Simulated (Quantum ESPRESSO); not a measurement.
**BaFeO2F with and without spin polarisation**

Does BaFeO2F keep a moment from a parallel start?

Main program and level: Quantum ESPRESSO 7.5; PBE with U = 2.7 eV on Fe d (ortho-atomic projectors); plane waves with GBRV 1.5 PBE potentials, no spin-orbit coupling.

**1. The starting structure**

The structure is tetragonal, space group P4/mmm (No. 123). The conventional cell has a = 4.054 Å, b = 4.054 Å, c = 4.218 Å, α = 90.00°, β = 90.00°, γ = 90.00°. Nearest to Ba lie 4 F at 2.87 Å and 8 O at 2.93 Å. Nearest to Fe lie 4 O at 2.03 Å and 2 F at 2.11 Å. Nearest to O lie 2 Fe at 2.03 Å and 4 Ba at 2.93 Å. F has 2 Fe at 2.11 Å and 4 Ba at 2.87 Å nearest. Farther neighbours and most contacts between anions are not listed.

The cell comes from Materials Project 2023-11-01, a database of computed structures, and need not be the stable phase.

**2. Start 1: ferro +**

The signs are those of the starting moments on the seeded atoms, the atoms that are given a moment.

ASE passes magmoms on as starting_magnetization. pw.x reads values of 1 or more as Bohr magnetons; where all are smaller, it reads them as fractions of the valence charge.

The input, pw.py:

```python
from ase import Atoms
from ase.calculators.espresso import Espresso, EspressoProfile

atoms = Atoms(['Ba', 'Fe', 'O', 'O', 'F'],
    cell=[[4.05412, 0.0, 0.0],
         [0.0, 4.05412, 0.0],
         [0.0, 0.0, 4.217938]],
    scaled_positions=[[0.0, 0.0, 0.0],
         [0.5, 0.5, 0.5],
         [0.5, 0.0, 0.5],
         [0.0, 0.5, 0.5],
         [0.5, 0.5, 0.0]],
    pbc=True,
    magmoms=[0.0, 4.0, 0.0, 0.0, 0.0])
input_data = {
    'control': {'calculation': 'scf', 'prefix': 'pwscf', 'outdir': './tmp', 'disk_io': 'nowf'},
    'system': {'ecutwfc': 40.0, 'ecutrho': 280.0, 'nbnd': 34, 'occupations': 'smearing', 'smearing': 'fd', 'degauss': 0.00367493, 'nspin': 2},
    'electrons': {'conv_thr': 1e-08, 'electron_maxstep': 150, 'mixing_beta': 0.3},
}
atoms.calc = Espresso(
    profile=EspressoProfile(command='mpirun -n 2 pw.x -nk 2', pseudo_dir='pseudo'),
    pseudopotentials={'Fe': 'fe_pbe_v1.5.uspp.F.UPF', 'F': 'f_pbe_v1.4.uspp.F.UPF', 'Ba': 'ba_pbe_v1.uspp.F.UPF', 'O': 'o_pbe_v1.2.uspp.F.UPF'},
    input_data=input_data,
    kpts=(6, 6, 6),
    koffset=(0, 0, 0),
    additional_cards=['HUBBARD {ortho-atomic}', 'U Fe-3d 2.7000'])
energy = atoms.get_potential_energy(force_consistent=True)
print(f'free energy: {energy:.6f} eV')
print('site moments (muB):', atoms.get_magnetic_moments().round(3))
```

Started as:

```sh
$ OMP_NUM_THREADS=1 python3 pw.py > pw.log
```

Log:

```text
AssertionError: ((2, 0), 40)
(pw.x finished, but the reader of ASE stopped at the Hubbard occupations in its output; the numbers below come from pw.x itself.)

--- espresso.pwo ---
Program PWSCF v.7.5 starts

Warning: card &CELL ignored
Warning: card &FCP ignored
Warning: card &RISM ignored

     Message from routine setup:
     using ibrav=0 with symmetry is DISCOURAGED, use correct ibrav instead

     K-points division:     npool     =       2
     Subspace diagonalization in iterative solution of the eigenvalue problem:

     G-vector sticks info
     --------------------
     sticks:   dense  smooth     PW     G-vecs:    dense   smooth      PW
     Sum        1313     749    233                37067    15989    2769

     Using Slab Decomposition

     bravais-lattice index     =            0
     lattice parameter (alat)  =       7.6612  a.u.
     unit-cell volume          =     467.8321 (a.u.)^3
     number of atoms/cell      =            5
     number of atomic types    =            4
     number of electrons       =        45.00
     number of Kohn-Sham states=           34
     kinetic-energy cutoff     =      40.0000  Ry
     charge density cutoff     =     280.0000  Ry
     scf convergence threshold =      1.0E-08
     mixing beta               =       0.3000
     number of iterations used =            8  plain     mixing
     Exchange-correlation=  SLA  PW   PBX  PBC
                           (   1   4   3   4   0   0   0)
     Hubbard projectors: ortho-atomic
     Hubbard parameters of DFT+U (Dudarev formulation) in eV:
     U(Fe-3d) =  2.7000

     Internal variables: lda_plus_u =T, lda_plus_u_kind = 0

     Internal variables: orbital_resolved =F, hub_pot_fix =F, apply_U = F

     celldm(1)=   7.661176  celldm(2)=   0.000000  celldm(3)=   0.000000
     celldm(4)=   0.000000  celldm(5)=   0.000000  celldm(6)=   0.000000

     crystal axes: (cart. coord. in units of alat)
               a(1) = (   1.000000   0.000000   0.000000 )
               a(2) = (   0.000000   1.000000   0.000000 )
               a(3) = (   0.000000   0.000000   1.040408 )

     reciprocal axes: (cart. coord. in units 2 pi/alat)
               b(1) = (  1.000000  0.000000  0.000000 )
               b(2) = (  0.000000  1.000000  0.000000 )
               b(3) = (  0.000000  0.000000  0.961162 )

     PseudoPot. # 1 for Ba read from file:
     ba_pbe_v1.uspp.F.UPF
     Pseudo is Ultrasoft + core correction, Zval = 10.0
     Generated by new atomic code, or converted to UPF format
     Using radial grid of  907 points,  7 beta functions with:
                l(1) =   0
                l(2) =   0
                l(3) =   1
                l(4) =   1
                l(5) =   2
                l(6) =   2
                l(7) =   3
     Q(r) pseudized with  6 coefficients,  rinner =    1.700   1.700   1.700
                                                       1.700   1.700   1.700
                                                       1.700

     PseudoPot. # 2 for Fe read from file:
     fe_pbe_v1.5.uspp.F.UPF
     Pseudo is Ultrasoft + core correction, Zval = 16.0
     Generated by new atomic code, or converted to UPF format
     Using radial grid of  861 points,  6 beta functions with:
                l(1) =   0
                l(2) =   0
                l(3) =   1
                l(4) =   1
                l(5) =   2
                l(6) =   2
     Q(r) pseudized with  8 coefficients,  rinner =    1.000   1.000   1.000
                                                       1.000   1.000

     PseudoPot. # 3 for O  read from file:
     o_pbe_v1.2.uspp.F.UPF
     Pseudo is Ultrasoft + core correction, Zval =  6.0
     Generated by new atomic code, or converted to UPF format
     Using radial grid of  737 points,  5 beta functions with:
                l(1) =   0
                l(2) =   0
                l(3) =   1
                l(4) =   1
                l(5) =   2
     Q(r) pseudized with  8 coefficients,  rinner =    0.900   0.900   0.900
                                                       0.900   0.900

     PseudoPot. # 4 for F  read from file:
     f_pbe_v1.4.uspp.F.UPF
     Pseudo is Ultrasoft, Zval =  7.0
     Generated by new atomic code, or converted to UPF format
     Using radial grid of  799 points,  4 beta functions with:
                l(1) =   0
                l(2) =   0
                l(3) =   1
                l(4) =   1
     Q(r) pseudized with  8 coefficients,  rinner =    0.950   0.950   0.950

     atomic species   valence    mass     pseudopotential
     Ba               10.00   137.32700     Ba( 1.00)
     Fe               16.00    55.84500     Fe( 1.00)
     O                 6.00    15.99900     O ( 1.00)
     F                 7.00    18.99840     F ( 1.00)

     Starting magnetic structure
     atomic species   magnetization
     Ba              0.000
     Fe              0.250
     O               0.000
     F               0.000

     16 Sym. Ops., with inversion, found

   Cartesian axes

     site n.     atom                  positions (alat units)
         1        Ba     tau(   1) = (   0.0000000   0.0000000   0.0000000  )
         2        Fe     tau(   2) = (   0.5000000   0.5000000   0.5202039  )
         3        O      tau(   3) = (   0.5000000   0.0000000   0.5202039  )
         4        O      tau(   4) = (   0.0000000   0.5000000   0.5202039  )
         5        F      tau(   5) = (   0.5000000   0.5000000   0.0000000  )

     number of k points=    40  Fermi-Dirac smearing, width (Ry)=  0.0037
                       cart. coord. in units 2pi/alat
        k(    1) = (   0.0000000   0.0000000   0.0000000), wk =   0.0046296
        k(    2) = (   0.0000000   0.0000000   0.1601936), wk =   0.0092593
        k(    3) = (   0.0000000   0.0000000   0.3203872), wk =   0.0092593
        k(    4) = (   0.0000000   0.0000000  -0.4805808), wk =   0.0046296
        k(    5) = (   0.0000000   0.1666667   0.0000000), wk =   0.0185185
        [... 35 further k-points ...]

     Dense  grid:    37067 G-vectors     FFT dimensions: (  45,  45,  45)

     Smooth grid:    15989 G-vectors     FFT dimensions: (  32,  32,  36)

     Check: negative core charge=   -0.000019
     Generating pointlists ...
     new r_m :   0.2917 (alat units)  2.2346 (a.u.) for type    1
     new r_m :   0.2063 (alat units)  1.5801 (a.u.) for type    2
     new r_m :   0.2063 (alat units)  1.5801 (a.u.) for type    3
     new r_m :   0.2146 (alat units)  1.6440 (a.u.) for type    4

     Initial potential from superposition of free atoms

     starting charge      43.9850, renormalised to      45.0000

     negative rho (up, down):  4.841E-02 4.842E-02

     STARTING HUBBARD OCCUPATIONS:

     =================== HUBBARD OCCUPATIONS ===================
     ------------------------ ATOM    2 ------------------------
     Tr[ns(  2)] (up, down, total) =   5.00000  0.00000  5.00000
     Atomic magnetic moment for atom   2 =   5.00000
     [... lines left out ...]
     Number of occupied Hubbard levels =    5.0000

     Atomic wfc used for Hubbard projectors are orthogonalized

     Starting wfcs are   38 randomized atomic wfcs

     Self-consistent Calculation

     iteration #  1     ecut=    40.00 Ry     beta= 0.30
     Davidson diagonalization with overlap
     ethr =  1.00E-02,  avg # of iterations =  5.2

     =================== HUBBARD OCCUPATIONS ===================
     ------------------------ ATOM    2 ------------------------
     Tr[ns(  2)] (up, down, total) =   4.96181  0.34814  5.30995
     Atomic magnetic moment for atom   2 =   4.61367
     [... lines left out ...]
     Number of occupied Hubbard levels =    5.3100

     negative rho (up, down):  4.689E-02 4.691E-02

     total energy              =    -433.91228240 Ry
     estimated scf accuracy    <       0.91403614 Ry

     total magnetization       =     5.00 Bohr mag/cell
     absolute magnetization    =     5.00 Bohr mag/cell

     iteration #  2     ecut=    40.00 Ry     beta= 0.30
     Davidson diagonalization with overlap
     ethr =  2.03E-03,  avg # of iterations =  2.2

     negative rho (up, down):  4.627E-02 4.630E-02

     total energy              =    -434.01482433 Ry
     estimated scf accuracy    <       0.63002846 Ry

     total magnetization       =     4.37 Bohr mag/cell
     absolute magnetization    =     4.37 Bohr mag/cell

     iteration #  3     ecut=    40.00 Ry     beta= 0.30
     Davidson diagonalization with overlap
     ethr =  1.40E-03,  avg # of iterations =  1.7

     negative rho (up, down):  4.531E-02 4.535E-02

     total energy              =    -434.11478434 Ry
     estimated scf accuracy    <       0.10444441 Ry

     total magnetization       =     4.93 Bohr mag/cell
     absolute magnetization    =     4.93 Bohr mag/cell

     [... further iterations left out ...]

     iteration #  9     ecut=    40.00 Ry     beta= 0.30
     Davidson diagonalization with overlap
     ethr =  2.10E-08,  avg # of iterations =  2.0

     negative rho (up, down):  4.380E-02 4.376E-02

     total energy              =    -434.12735544 Ry
     estimated scf accuracy    <       0.00002355 Ry

     total magnetization       =     4.75 Bohr mag/cell
     absolute magnetization    =     4.76 Bohr mag/cell

     iteration # 10     ecut=    40.00 Ry     beta= 0.30
     Davidson diagonalization with overlap
     ethr =  2.10E-08,  avg # of iterations =  2.0

     negative rho (up, down):  4.380E-02 4.376E-02

     total energy              =    -434.12735955 Ry
     estimated scf accuracy    <       0.00000021 Ry

     total magnetization       =     4.75 Bohr mag/cell
     absolute magnetization    =     4.76 Bohr mag/cell

     iteration # 11     ecut=    40.00 Ry     beta= 0.30
     Davidson diagonalization with overlap
     ethr =  4.72E-10,  avg # of iterations =  2.6

     negative rho (up, down):  4.381E-02 4.376E-02

     total energy              =    -434.12735958 Ry
     estimated scf accuracy    <       0.00000041 Ry

     total magnetization       =     4.75 Bohr mag/cell
     absolute magnetization    =     4.76 Bohr mag/cell

     iteration # 12     ecut=    40.00 Ry     beta= 0.30
     Davidson diagonalization with overlap
     ethr =  4.72E-10,  avg # of iterations =  2.0

     negative rho (up, down):  4.381E-02 4.376E-02

     Magnetic moment per site  (integrated on atomic sphere of radius R)
     atom   1 (R=0.292)  charge=  6.9120  magn=  0.0015
     atom   2 (R=0.206)  charge= 13.0803  magn=  3.8174
     atom   3 (R=0.206)  charge=  5.4917  magn=  0.2319
     atom   4 (R=0.206)  charge=  5.4917  magn=  0.2319
     atom   5 (R=0.215)  charge=  6.7234  magn=  0.0924

     End of self-consistent calculation

     =================== HUBBARD OCCUPATIONS ===================
     ------------------------ ATOM    2 ------------------------
     Tr[ns(  2)] (up, down, total) =   4.94329  0.85867  5.80197
     Atomic magnetic moment for atom   2 =   4.08462
     [... lines left out ...]
     Number of occupied Hubbard levels =    5.8020

     [... lines left out ...]
     the Fermi energy is    10.6516 ev

!    total energy              =    -434.12735970 Ry
     estimated scf accuracy    <          3.1E-09 Ry
     smearing contrib. (-TS)   =      -0.00062877 Ry
     internal energy E=F+TS    =    -434.12673093 Ry

     The total energy is F=E-TS. E is the sum of the following terms:
     one-electron contribution =    -232.23542417 Ry
     hartree contribution      =     140.70801406 Ry
     xc contribution           =     -81.05919038 Ry
     ewald contribution        =    -261.61533559 Ry
     Hubbard energy            =       0.07520516 Ry

     total magnetization       =     4.75 Bohr mag/cell
     absolute magnetization    =     4.76 Bohr mag/cell

     convergence has been achieved in  12 iterations

=------------------------------------------------------------------------------=
   JOB DONE.
=------------------------------------------------------------------------------=
```

It took 42 s on 2 MPI ranks of Intel Xeon Platinum 8488C (Sapphire Rapids), shared host; peak memory 0.61 GiB; 83 s of CPU time.

Spin moment in the atom's sphere by atom:

| atom | spin moment in the atom's sphere (μB) |
| --- | --- |
| Ba1 | 0.00 |
| Fe2 | 3.82 |
| O3 | 0.23 |
| O4 | 0.23 |
| F5 | 0.09 |

Numbers from this step:

| Item | Value |
| --- | --- |
| smearing term TS | 0.008555 eV |
| magnetization | 4.748 μB |
| absolute magnetization | 4.76 μB |
| final state | ferromagnetic |

[end of part 1 of 2]

[Logs and program files are shortened in this print: banners, set-up blocks, solver, clock and traceback lines can be left out without a mark of their own.]

[Logs are printed without paths, hosts, clocks, repeated set-up lines and the standing remarks that a program may print on its own settings, such as how far it seeks lower states.]

[Hosts, paths, dates, database ids (printed as entryN), source tags and the programs' standing remarks are cut or masked in the printed files.]

[Where a cell is said to come from a database of computed structures, the database is the Materials Project.]
